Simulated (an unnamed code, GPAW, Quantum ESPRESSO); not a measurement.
# GaN: valence-band photoemission, part 3 of 3

What would valence photoemission of GaN look like, and what sets its shape?

unnamed code, Quantum ESPRESSO 7.5 and GPAW 26.7.0; DFT, PBEsol, plane-wave PAW, default files, scalar-relativistic (the session's first sound run).

So far. Step 5 (Quantum ESPRESSO: self-consistent run): At this level the gap is 1.68 eV on the k-mesh of the self-consistent run, which can miss the band edges. Step 8 (Quantum ESPRESSO: bands): The path shows a direct gap of 1.68 eV (valence top at Γ, conduction bottom at Γ).

## (10) GPAW with atomic orbitals

This step: DFT, PBEsol, PAW datasets of GPAW, numerical atomic orbitals (LCAO), scalar-relativistic (GPAW 26.7.0).

An atomic-orbital basis pays off in large cells; this run shows what it costs in accuracy.

run.py

```python
import json
import numpy as np
from ase import Atoms
from ase.parallel import paropen
from gpaw import GPAW, PW, FermiDirac, Mixer, MixerDif, setup_paths

setup_paths.insert(0, '.')
atoms = Atoms(['Ga', 'N'],
              cell=[[0.0, 2.253501, 2.253501], [2.253501, 0.0, 2.253501], [2.253501, 2.253501, 0.0]],
              scaled_positions=[[0.0, 0.0, 0.0], [0.25, 0.25, 0.25]],
              pbc=(True, True, True))
params = dict(mode='lcao',
              xc='PBEsol',
              kpts={'size': (10, 10, 10), 'gamma': True},
              occupations=FermiDirac(0.02),
              nbands=-8,
              maxiter=200,
              txt='gs.txt',
              basis='dzp',
              h=0.2)
atoms.calc = calc = GPAW(**params)
atoms.get_potential_energy()
ef = calc.get_fermi_level()
nk, ns = len(calc.get_ibz_k_points()), calc.get_number_of_spins()
out = dict(free=atoms.get_potential_energy(force_consistent=True), ef=ef, nel=calc.get_number_of_electrons(), cell=atoms.cell[:], frac=atoms.get_scaled_positions(wrap=False),
           eig=[[calc.get_eigenvalues(k, s) for k in range(nk)] for s in range(ns)], forces=atoms.get_forces(apply_constraint=False))
dense = calc.fixed_density(kpts={'size': (16, 16, 16), 'gamma': True}, txt='dos.txt')
out['eig_dense'] = [[dense.get_eigenvalues(k, s) for k in range(len(dense.get_ibz_k_points()))] for s in range(ns)]
dos = dense.dos(shift_fermi_level=False)
e = ef + np.arange(-36, 12, 0.05)
out['e'], out['dos'] = e - ef, dos.raw_dos(e, width=0.1)
kpts = [[0.0, 0.0, 0.0], [-0.033333, -0.033333, 0.0], [-0.066667, -0.066667, 0.0], [-0.1, -0.1, 0.0], ..., [-0.5, -0.5, 0.0]]  # list cut here
bands = calc.fixed_density(kpts=kpts, symmetry='off', txt='bands.txt')
out['band_e'] = [[bands.get_eigenvalues(k, s) for k in range(len(kpts))] for s in range(ns)]
with paropen('out.json', 'w') as f:
    json.dump(out, f, default=lambda a: a.tolist())
```

Started as:

```console
$ gpaw-setup -f PBEsol Ga > setup.log
$ gpaw-setup -f PBEsol N > setup.log
$ OMP_NUM_THREADS=1 mpirun -n 4 gpaw python run.py > run.log
```

This step gave:

```yaml
free_energy: -11.37 eV
fermi_energy: 6.842 eV
gap_on_the_path: 1.763 eV
least_direct_gap_on_the_path: 1.763 eV
gap_from_the_dos_mesh: 1.763 eV
```

The electronic bands at the labelled points (eV, zero at the valence-band maximum; v1 is the highest filled band, c1 the lowest empty one):

```tsv
point	v3	v2	v1	c1
Γ	-0.02	0.00	0.00	1.76
0.47 of the way	-3.32	-1.44	-1.42	4.57
X	-6.33	-2.81	-2.79	3.31
0.47 of the way	-6.23	-3.41	-2.67	3.87
U	-6.00	-4.45	-2.26	5.01
jump to K	-5.99	-4.44	-2.27	5.02
0.47 of the way	-4.66	-2.48	-0.66	5.55
Γ	-0.02	0.00	0.00	1.76
0.47 of the way	-3.72	-0.52	-0.50	3.96
L	-7.20	-1.03	-1.01	4.61
0.47 of the way	-6.64	-2.97	-1.75	6.50
W	-5.79	-3.92	-3.77	6.22
0.47 of the way	-6.08	-3.39	-3.38	4.72
X	-6.33	-2.81	-2.79	3.31
```

The DOS has structure finer than the step of the table below, so its rows give means over 0.5 eV, whole bins alone (the curve runs from -17.1 to 7.98 eV). Peaks (eV: height): -12.92: 1.48, -6.02: 2.02, -2.72: 1.37, -2.22: 1.53, -1.62: 1.39, 5.78: 1.08, 7.78: 2.17.

Table of DOS by E, zero at the valence-band maximum; means over each step:

E (eV), DOS (states/eV/cell) and a bar:
```
    -16.5       0.00 
    -16.0       0.05 #
    -15.5       0.20 ####
    -15.0       0.31 ######
    -14.5       0.43 ########
    -14.0       0.67 #############
    -13.5       1.10 #####################
    -13.0       1.18 #######################
    -12.5       0.05 #
    -12.0       0.00 
    -11.5       0.00 
    -11.0       0.00 
    -10.5       0.00 
    -10.0       0.00 
     -9.5       0.00 
     -9.0       0.00 
     -8.5       0.00 
     -8.0       0.00 
     -7.5       0.00 
     -7.0       0.22 ####
     -6.5       0.56 ###########
     -6.0       1.56 ##############################
     -5.5       0.54 ##########
     -5.0       0.32 ######
     -4.5       0.41 ########
     -4.0       0.80 ###############
     -3.5       0.81 ################
     -3.0       1.05 ####################
     -2.5       1.29 #########################
     -2.0       1.29 #########################
     -1.5       1.30 #########################
     -1.0       1.13 ######################
     -0.5       0.59 ###########
      0.0       0.13 ###
      0.5       0.00 
      1.0       0.00 
      1.5       0.00 
      2.0       0.01 
      2.5       0.02 
      3.0       0.04 #
      3.5       0.13 ###
      4.0       0.28 #####
      4.5       0.54 ##########
      5.0       0.77 ###############
      5.5       0.77 ###############
      6.0       0.79 ###############
      6.5       0.55 ###########
      7.0       0.26 #####
      7.5       1.24 ########################
```

## (11) One cell, several programs

Same cell, functional and SCF mesh; potentials, basis and cutoffs are each program's own. Levels count from each run's own zero. The LCAO run uses a double-zeta polarised basis, which isn't converged: its levels can miss those of plane waves by tenths of an eV or more, filled ones included.

```tsv
quantity	unnamed code	QE	GPAW	GPAW LCAO
gap on the path (eV)	1.66	1.68	1.66	1.76
```

## (12) What came out

```yaml
least_gap_on_the_mesh_and_the_path: 1.66 eV
strongest_listed_peak_within_13_ev_of_the_zero_at_1486p7_ev: 5.9 eV binding, mostly Ga 4s
strongest_listed_peak_within_13_ev_of_the_zero_at_21p2_ev: 1.4 eV binding, mostly N 2p
pbesol_1p5_s_on_4_threads: gap 1.66 eV, highest Al Kα peak within 13 eV at 5.9 eV (Ga 4s)
spin_orbit_6p5_s_on_4_threads: gap 1.66 eV, highest Al Kα peak within 13 eV at 5.9 eV (Ga 4s)
lda_1p5_s_on_4_threads: gap 1.73 eV, highest Al Kα peak within 13 eV at 5.9 eV (Ga 4s)
qe: gap 1.68 eV, highest Al Kα peak within 13 eV at 11.5 eV (Ga 3d)
```

**Reading.** GaN is an insulator or semiconductor at the base level (gap 1.66 eV), and its valence spectrum changes with photon energy as the shells' cross sections do. At 21.2 eV the valence spectrum has its highest listed peaks within 10.2 eV at 1.4 eV (N 2p) and 5.8 eV (N 2p). The shell named is the one with most of the intensity, cross sections included, not always the one with most states there. In the main run, from 1486.7 eV towards hard X-rays the Ga 4s share grows by 17 points, as its cross section falls more slowly with photon energy than those of the shells it gains on. With spin-orbit coupling on, the gap on the path stays within 0.02 eV. With LDA, the gap on the path moves from 1.66 to 1.73 eV. The plane-wave programs agree on the gap on the path to 0.02 eV. At 21.2 eV the area is led by N 2p (97 %), at 5414.7 eV by Ga 3d (64 %), a shell that the model's window at 21.2 eV leaves out. These are Kohn–Sham levels; self-energy shifts and satellites are missing. Semilocal functionals underbind filled localised shells, so the Ga 3d peak should lie deeper in a measurement, and spin–orbit coupling splits d and f lines of heavy atoms. Each run has its own recipe for the spectra (widths, photon energies, in some runs the light), so peak heights and places can differ between runs for that reason too. The structure comes from a computed Materials Project entry, not from a measurement. Semilocal Kohn–Sham gaps are too small as a rule.

[Logs are printed without paths, hosts, clocks, repeated set-up lines and the standing remarks that a program may print on its own settings, such as how far it seeks lower states.]

[Hosts, paths, dates, database ids (printed as entryN), source tags and the programs' standing remarks are cut or masked in the printed files.]

[Maps of the electrostatic potential energy from the unnamed code leave out the sawtooth potential of an applied field or a dipole correction, so their vacuum need not be flat; work functions include it.]

[Peak lists hold at most the 14 tallest peaks of each spectrum; further lines can be left out.]
